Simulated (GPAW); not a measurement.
**C on a Si site in YSi2: the C K absorption edge**

What would an atomic-resolution core-loss or X-ray measurement see at and around this defect? System: C on a Si site in YSi2.

Calculated with GPAW 26.7.0; X-ray absorption from dipole matrix elements to empty bands, plane-wave PAW PBE.

**1. Starting point**

The cell holds 18 atoms: 6 Y, 1 C and 11 Si. Its edges and angles: a = 6.668 Å, b = 6.668 Å, c = 8.280 Å, α = 90.0°, β = 90.0°, γ = 120.0°. It derives from YSi2. C on a Si site, neutral, in a 18-site supercell of YSi2.

Structure file:

```xyz
18
Lattice="5.7750 -3.3342 0.0000 -5.7750 -3.3342 0.0000 0.0000 0.0000 -8.2800" Properties=species:S:1:pos:R:3 pbc="T T T"
Y    -5.7641   -3.3386   -0.0040
Y     1.9396   -3.3247   -8.2691
Y    -5.7309   -3.3399   -4.1482
Y    -1.9234   -3.3176   -8.2798
Y     1.9262   -3.3141   -4.1593
Y    -1.9159   -3.3329   -4.1293
C    -3.8499   -2.2336   -6.2103
Si    3.8500   -2.2228   -6.2100
Si   -3.8500   -2.2228   -2.0700
Si    0.0000   -2.2228   -6.2100
Si    3.8500   -2.2228   -2.0700
Si    0.0000   -2.2228   -2.0700
Si   -0.0179   -4.4228   -6.2267
Si   -3.8263   -4.4491   -6.2185
Si    0.0000   -4.4456   -2.0700
Si   -1.9072   -1.1232   -6.1965
Si    1.9250   -1.1114   -2.0700
Si   -1.9250   -1.1114   -2.0700
```

**2. Relaxation**

The cell was built by hand, so its atoms are relaxed first: near-edge features follow bond lengths closely.

File relax.py:

```python
import numpy as np
from ase import Atoms
from ase.parallel import parprint, paropen
from gpaw import GPAW, PW, FermiDirac, Mixer, MixerDif, setup_paths
from ase.optimize import BFGS

atoms = Atoms('Y6CSi11',
    cell=[[5.775, -3.3341978, 0],
     [-5.775, -3.3341978, 0],
     [0, 0, -8.28]],
    scaled_positions=[[0.0015951, 0.9997146, 0.0004839],
     [0.6665061, 0.3306419, 0.9986862],
     [0.0046702, 0.9970326, 0.5009876],
     [0.3309891, 0.6640431, 0.9999754],
     [0.6637561, 0.3302087, 0.502331],
     [0.333925, 0.6656828, 0.4987089],
     [0.0016281, 0.6682688, 0.7500416],
     [0.6666667, 0, 0.75],
     [0, 0.6666667, 0.25],
     [0.3333333, 0.3333333, 0.75],
     [0.6666667, 0, 0.25],
     [0.3333333, 0.3333333, 0.25],
     [0.6616944, 0.6647877, 0.7520211],
     [0.335901, 0.9984688, 0.7510247],
     [0.6666667, 0.6666667, 0.25],
     [0.0033124, 0.3335646, 0.7483703],
     [0.3333333, 0, 0.25],
     [0, 0.3333333, 0.25]],
    pbc=True)
atoms.calc = GPAW(legacy_gpaw=True, mode=PW(400, force_complex_dtype=True), xc='PBE', setups={},
    kpts={'size': (3, 3, 2), 'gamma': True}, occupations=FermiDirac(0.08),
    charge=0, mixer=Mixer(0.1, 5, 50), maxiter=150,
    convergence={'density': 0.0001, 'eigenstates': 1e-6}, txt='relax.txt')
steps = []
opt = BFGS(atoms, logfile='-')
opt.attach(lambda: steps.append([atoms.get_potential_energy(), float(np.linalg.norm(atoms.get_forces(), axis=1).max())]))
done = opt.run(fmax=0.06, steps=35)
out = dict(done=bool(done), steps=steps, frac=atoms.get_scaled_positions().tolist())
import json
with paropen('out.json', 'w') as f:
    json.dump(out, f)
```

Command:

```bash
$ OMP_NUM_THREADS=1 mpirun -n 4 gpaw python relax.py
```

Numbers of over 12 decimals in the logs are rounded to 6 here.

What it wrote:

```text
Input parameters:
  convergence: {density: 0.0001,
                eigenstates: 1e-06}
  kpts: {gamma: True,
         size: (3, 3, 2)}
  maxiter: 150
  mixer: {backend: pulay,
          beta: 0.1,
          method: separate,
          nmaxold: 5,
          weight: 50}
  mode: {ecut: 400.0,
         force_complex_dtype: True,
         name: pw}
  occupations: {fixmagmom: False,
                name: fermi-dirac,
[...]
Forces in eV/Ang:
[...]
16 Si    0.01328    0.00811   -0.00439
 17 Si    0.00789   -0.00983    0.00088
Step     Time          Energy          fmax
BFGS:    0 22:55:32     -102.803158        2.735179
BFGS:    1 22:55:54     -103.091403        2.384229
BFGS:    2 22:56:21     -103.915289        0.512393
BFGS:    3 22:56:40     -103.944696        0.376275
[...]
BFGS:    7 22:57:55     -104.005024        0.101379
BFGS:    8 22:58:07     -104.005831        0.035286
[key lines of the parts left out:]
Converged after 5 iterations.
Dipole moment: (-3.523547, -1.946327, 2.313392) |e|*Ang
Free energy:   -104.005831
Fermi level: 9.07109
```

Elapsed: 3.2 min, on 4 MPI ranks of Arm Neoverse V1, shared host; peak memory 0.28 GiB; 13 min of CPU time.

In 8 steps the energy fell by 1203 meV (energies extrapolated to zero smearing) and the largest force to 0.035 eV/Å. Atom 13 (Si; the text counts from 1, the script from 0) is among those that moved most, by 0.29 Å.

**3. The field without a hole**

The ground state comes first: it tells whether the system has a gap, which decides how the excited electron is treated.

File scf.py:

```python
import numpy as np
from ase import Atoms
from ase.parallel import parprint, paropen
from gpaw import GPAW, PW, FermiDirac, Mixer, MixerDif, setup_paths
from gpaw.test import gen
setup_paths.insert(0, '.')
gen('C', name='nch1s', xcname='PBE', corehole=(1, 0, 0), write_xml=True)
from gpaw.mpi import world
world.barrier()

atoms = Atoms('Y6CSi11',
    cell=[[5.775, -3.3341978, 0],
     [-5.775, -3.3341978, 0],
     [0, 0, -8.28]],
    scaled_positions=[[0.0000267, 0.0057276, 0.0016062],
     [0.6603068, 0.3258974, 0.0017265],
     [0.0001719, 0.0047744, 0.4987894],
     [0.3401212, 0.66574, 0.0018016],
     [0.6602891, 0.3258435, 0.49851],
     [0.3407235, 0.6658016, 0.498532],
     [0.9994842, 0.666964, 0.7499314],
     [0.6679795, 0.9996652, 0.7499681],
     [0.0001617, 0.665798, 0.2500445],
     [0.3329594, 0.3322425, 0.7500458],
     [0.6669435, 0.9992047, 0.2501696],
     [0.3333734, 0.3322461, 0.2500171],
     [0.7053476, 0.6652302, 0.7504897],
     [0.2949233, 0.9595859, 0.7504238],
     [0.666145, 0.6657109, 0.2501914],
     [0.0008659, 0.3737029, 0.7498592],
     [0.3340863, 0.9997397, 0.2500876],
     [0.0000957, 0.3318963, 0.2504415]],
    pbc=True)
atoms.calc = calc = GPAW(legacy_gpaw=True, mode=PW(400, force_complex_dtype=True), xc='PBE', setups={6: 'nch1s'},
    kpts={'size': (3, 3, 2), 'gamma': True}, occupations=FermiDirac(0.05),
    charge=0, mixer=Mixer(0.1, 5, 50), maxiter=150,
    convergence={'density': 0.0001, 'eigenstates': 1e-6}, txt='scf.txt')
energy = atoms.get_potential_energy() + calc.get_reference_energy()
ef = calc.get_fermi_level()
out = dict(energy=energy, fermi=ef, forces=atoms.get_forces().tolist())
parprint(f'all-electron energy {energy:.4f} eV, Fermi level {ef:.4f} eV')
ev = np.array([[calc.get_eigenvalues(k, s) for k in range(len(calc.get_ibz_k_points()))] for s in range(calc.get_number_of_spins())])
out['homo'], out['lumo'], out['counts'] = ev[ev < ef].max(), ev[ev > ef].min(), sorted(set((ev < ef).sum((0, 2)).tolist()))
out['filled'] = (ev[:, 0] < ef).sum(1).tolist()
import json
with paropen('out.json', 'w') as f:
    json.dump(out, f)
```

Command:

```bash
$ OMP_NUM_THREADS=1 mpirun -n 4 gpaw python scf.py
```

What it wrote:

```text
Input parameters:
  convergence: {density: 0.0001,
                eigenstates: 1e-06}
  kpts: {gamma: True,
         size: (3, 3, 2)}
  maxiter: 150
  mixer: {backend: pulay,
          beta: 0.1,
          method: separate,
          nmaxold: 5,
          weight: 50}
  mode: {ecut: 400.0,
         force_complex_dtype: True,
         name: pw}
  occupations: {fixmagmom: False,
                name: fermi-dirac,
                width: 0.05}
  setups: {6: nch1s}
  xc: PBE

Initialize ...

[... PAW data sets ...]

Reference energy: -640325.718537  # eV

Spin-paired calculation

[... convergence settings ...]
Symmetries present (total): 1
  [... symmetry matrices ...]

18 k-points: 3 x 3 x 2 Monkhorst-Pack grid + [0.000000,0.000000,1/4]
10 k-points in the irreducible part of the Brillouin zone
       k-points in crystal coordinates                weights
   0:     0.00000000    0.00000000    0.00000000          1/18
   1:     0.00000000    0.00000000    0.50000000          1/18
   2:     0.00000000    0.33333333    0.00000000          2/18
   3:     0.00000000    0.33333333    0.50000000          2/18
   4:     0.33333333   -0.33333333    0.00000000          2/18
   5:     0.33333333   -0.33333333    0.50000000          2/18
   6:     0.33333333    0.00000000    0.00000000          2/18
   7:     0.33333333    0.00000000    0.50000000          2/18
   8:     0.33333333    0.33333333    0.00000000          2/18
   9:     0.33333333    0.33333333    0.50000000          2/18

Wave functions: Plane wave expansion
  Cutoff energy: 400.000 eV
  Number of coefficients (min, max): 5752, 5814
  Pulay-stress correction: 0.000000 eV/Ang^3 (de/decut=0.000000)
  Using FFTW library
  Wavefunction extrapolation:
    Improved wavefunction reuse through dual PAW basis

Occupation numbers: Fermi-Dirac:
  width: 0.0500  # eV

Eigensolver
   Davidson(niter=2)

Densities:
  Coarse grid: 32*32*40 grid
  Fine grid: 64*64*80 grid
  Total Charge: 0.000000

Density mixing:
  Method: separate
  Backend: pulay
  Linear mixing parameter: 0.1
  old densities: 5
  Width of damping distribution: 1.1
  Damping of long wavelength oscillations: 50

[... Hamiltonian set-up ...]
Number of atoms: 18
Number of atomic orbitals: 126
Number of bands in calculation: 73
Number of valence electrons: 114
Bands to converge: occupied

... initialized

Initializing position-dependent things.

Density initialized from atomic densities
Creating initial wave functions:
  73 bands from LCAO basis set

                    Y

             Y         Y
               Si
         Si        Si
        Si       Si Y
            Si
             Y         Y
              Si
                   Si
        Si
            Si    Si C

Atomic positions and initial magnetic moments

Positions:
   0 Y     -0.032923   -0.019186   -0.013299    ( 0.0000,  0.0000,  0.0000)
   1 Y      1.931214   -3.288200   -0.014295    ( 0.0000,  0.0000,  0.0000)
   2 Y     -0.026579   -0.016492   -4.129976    ( 0.0000,  0.0000,  0.0000)
   3 Y     -1.880449   -3.353740   -0.014917    ( 0.0000,  0.0000,  0.0000)
   4 Y      1.931423   -3.287961   -4.127663    ( 0.0000,  0.0000,  0.0000)
   5 Y     -1.877326   -3.355954   -4.127845    ( 0.0000,  0.0000,  0.0000)
   6 C      1.920304   -5.556268   -6.209432    ( 0.0000,  0.0000,  0.0000)
[...]
15 Si    -2.153134   -1.248886   -6.208834    ( 0.0000,  0.0000,  0.0000)
  16 Si    -3.844148   -4.447240   -2.070725    ( 0.0000,  0.0000,  0.0000)
  17 Si    -1.916148   -1.106927   -2.073656    ( 0.0000,  0.0000,  0.0000)

Unit cell:
           periodic     x           y           z      points  spacing
  1. axis:    yes    5.775000   -3.334198    0.000000    32     0.1805
  2. axis:    yes   -5.775000   -3.334198    0.000000    32     0.1805
  3. axis:    yes    0.000000    0.000000   -8.280000    40     0.2070

  Lengths:   6.668396   6.668396   8.280000
  Angles:   90.000000  90.000000 120.000000

Effective grid spacing dv^(1/3) = 0.1982

iter:   1  -105.122658
iter:   2  -104.499546   -1.19  -1.18
iter:   3  -103.759506   -1.38  -1.24
iter:   4  -103.773512   -1.89  -1.42
iter:   5  -103.878208   -1.90  -1.54
iter:   6  -103.990897   -2.12  -1.82
iter:   7  -103.896362   -2.53  -2.05
iter:   8  -103.895398   -3.51  -2.65
iter:   9  -103.893944c  -4.00  -2.73
iter:  10  -103.893894c  -4.37  -3.08
iter:  11  -103.893727c  -5.38  -3.20
iter:  12  -103.893702c  -6.06c -3.33
iter:  13  -103.893713c  -6.20c -3.44
iter:  14  -103.893696c  -6.78c -3.80
iter:  15  -103.893694c  -7.30c -4.13c

Converged after 15 iterations.

Dipole moment: (-3.522361, -1.945786, 2.322383) |e|*Ang

Energy contributions relative to reference atoms: (reference = -640325.718537)

Kinetic:       +124.345793
Potential:      -91.485628
External:        +0.000000
XC:            -135.259480
Entropy (-ST):   -0.094426
Local:           -1.447165
SIC:             +0.000000
--------------------------
Free energy:   -103.940907
Extrapolated:  -103.893694

Showing only first 2 kpts
 Kpt  Band  Eigenvalues  Occupancy
  0    55      8.51614    1.99994
  0    56      9.83569    0.00000
  0    57     10.00238    0.00000
  0    58     10.00739    0.00000

  1    55      9.30650    0.00954
  1    56      9.32247    0.00694
  1    57      9.42172    0.00096
  1    58      9.66117    0.00001

Fermi level: 9.03946

No gap
No difference between direct/indirect transitions

Forces in eV/Ang:
  0 Y     0.01065   -0.00293    0.00405
  1 Y     0.00340    0.00347    0.00286
  2 Y    -0.00241   -0.01166   -0.00198
  3 Y     0.00241   -0.00664   -0.00066
  4 Y     0.00260    0.00347   -0.00714
  5 Y    -0.00719    0.00198    0.00264
  6 C     0.01119   -0.01991    0.00366
[...]
15 Si   -0.02340    0.01885   -0.01133
 16 Si    0.01598    0.01653   -0.00452
 17 Si   -0.00250   -0.01648    0.00122
Scalar-relativistic atomic PBE calculation for C (Carbon, Z=6)
Core hole in 1s state (1s occupation: 2.0)
300 radial gridpoints.
|------------------------------------------------|
|------------------------------------------------|
[... the atom generator's iteration count ...]

Energy contributions:
-------------------------
Kinetic:      +37.662629
XC:            -5.078007
Potential:    -70.349262
-------------------------
Total:        -37.764640

state      eigenvalue         ekin         rmax
-----------------------------------------------
1s^2.0 :   -10.046298    15.958807        0.174
2s^2.0 :    -0.505334     1.651367        1.213
2p^2.0 :    -0.194204     1.221141        1.203
-----------------------------------------------
(units: Bohr and Hartree)

Generating PAW setup
Kinetic energy of the core from tauc = 31.932223
Cutoffs:
rc(s)=1.200
rc(p)=1.200
rc(d)=1.200
rc(vbar)=1.080
rc(comp)=1.200
rc(nct)=1.200

Kinetic energy of the core states: 31.917614
Charge: 0.0
Core electrons: 2.0
Valence electrons: 4.0
Pseudo-core charge: 0.031265
Shape function alpha=6.944
Pseudo-electron charge 4.035260
state    eigenvalue         norm
--------------------------------
2s(2) :    -0.505334     1.046026
*s    :     0.494666
2p(2) :    -0.194204     0.955972
*p    :     0.805796
*d    :     0.000000
--------------------------------

Diagonalizing with gridspacing h=0.050

state   all-electron     PAW
-------------------------------
2s:      -0.505334    -0.505970
2p:      -0.194204    -0.194948
*d:                    0.044948
*f:                    0.074429
-------------------------------
all-electron energy -640429.6122 eV, Fermi level 9.0395 eV
```

Run time: 38 s. Hardware: 4 MPI ranks; peak memory 0.27 GiB; 2.5 min of CPU time.

The mesh shows no gap, so the system is treated as a metal and the core electron is put at the Fermi level (neutral cell).

**4. Cell without a hole, the energy reference**

The photon energy needs a difference of total energies, so the cell and mesh of the coming hole run are first run without a hole.

Edit scf.py of step 3 so:

```diff
@@ -34,3 +34,3 @@
 atoms.calc = calc = GPAW(legacy_gpaw=True, mode=PW(400, force_complex_dtype=True), xc='PBE', setups={6: 'nch1s'},
-    kpts={'size': (3, 3, 2), 'gamma': True}, occupations=FermiDirac(0.05),
+    kpts={'size': (3, 3, 2), 'gamma': True}, occupations=FermiDirac(0.1),
     charge=0, mixer=Mixer(0.1, 5, 50), maxiter=150,
```

What it wrote:

```text
Input parameters:
  convergence: {density: 0.0001,
                eigenstates: 1e-06}
  kpts: {gamma: True,
         size: (3, 3, 2)}
  maxiter: 150
  mixer: {backend: pulay,
          beta: 0.1,
          method: separate,
          nmaxold: 5,
          weight: 50}
  mode: {ecut: 400.0,
         force_complex_dtype: True,
         name: pw}
  occupations: {fixmagmom: False,
                name: fermi-dirac,
[...]
2s(2) :    -0.505334     1.046026
*s    :     0.494666
2p(2) :    -0.194204     0.955972
*p    :     0.805796
*d    :     0.000000
--------------------------------

Diagonalizing with gridspacing h=0.050

state   all-electron     PAW
-------------------------------
2s:      -0.505334    -0.505970
2p:      -0.194204    -0.194948
*d:                    0.044948
*f:                    0.074429
-------------------------------
all-electron energy -640429.6352 eV, Fermi level 9.0948 eV
[key lines of the parts left out:]
Converged after 16 iterations.
Dipole moment: (-3.522606, -1.946012, 2.310108) |e|*Ang
Free energy:   -104.058439
Fermi level: 9.09479
```

Elapsed: 40 s, on 4 MPI ranks; peak memory 0.27 GiB.

Reference energy: -640429.635 eV with the cores included.

(Part 1 of 3 ends here.)

[Banner, clock and machine lines of the logs are left out without a mark of their own.]

[Logs are printed without paths, hosts, clocks, repeated set-up lines and the standing remarks that a program may print on its own settings, such as how far it seeks lower states.]

[Hosts, paths, dates, database ids (printed as entryN), source tags and the programs' standing remarks are cut or masked in the printed files.]

[Lists of maxima count a maximum above −3 eV only where it reaches 4 % of the highest in the window and stands out from its surroundings by 2 % of it (1.5 % where it reaches 55 %); shoulders and weaker maxima are passed over, and of the rest the first, up to two pre-edge ones and the few strongest are named.]
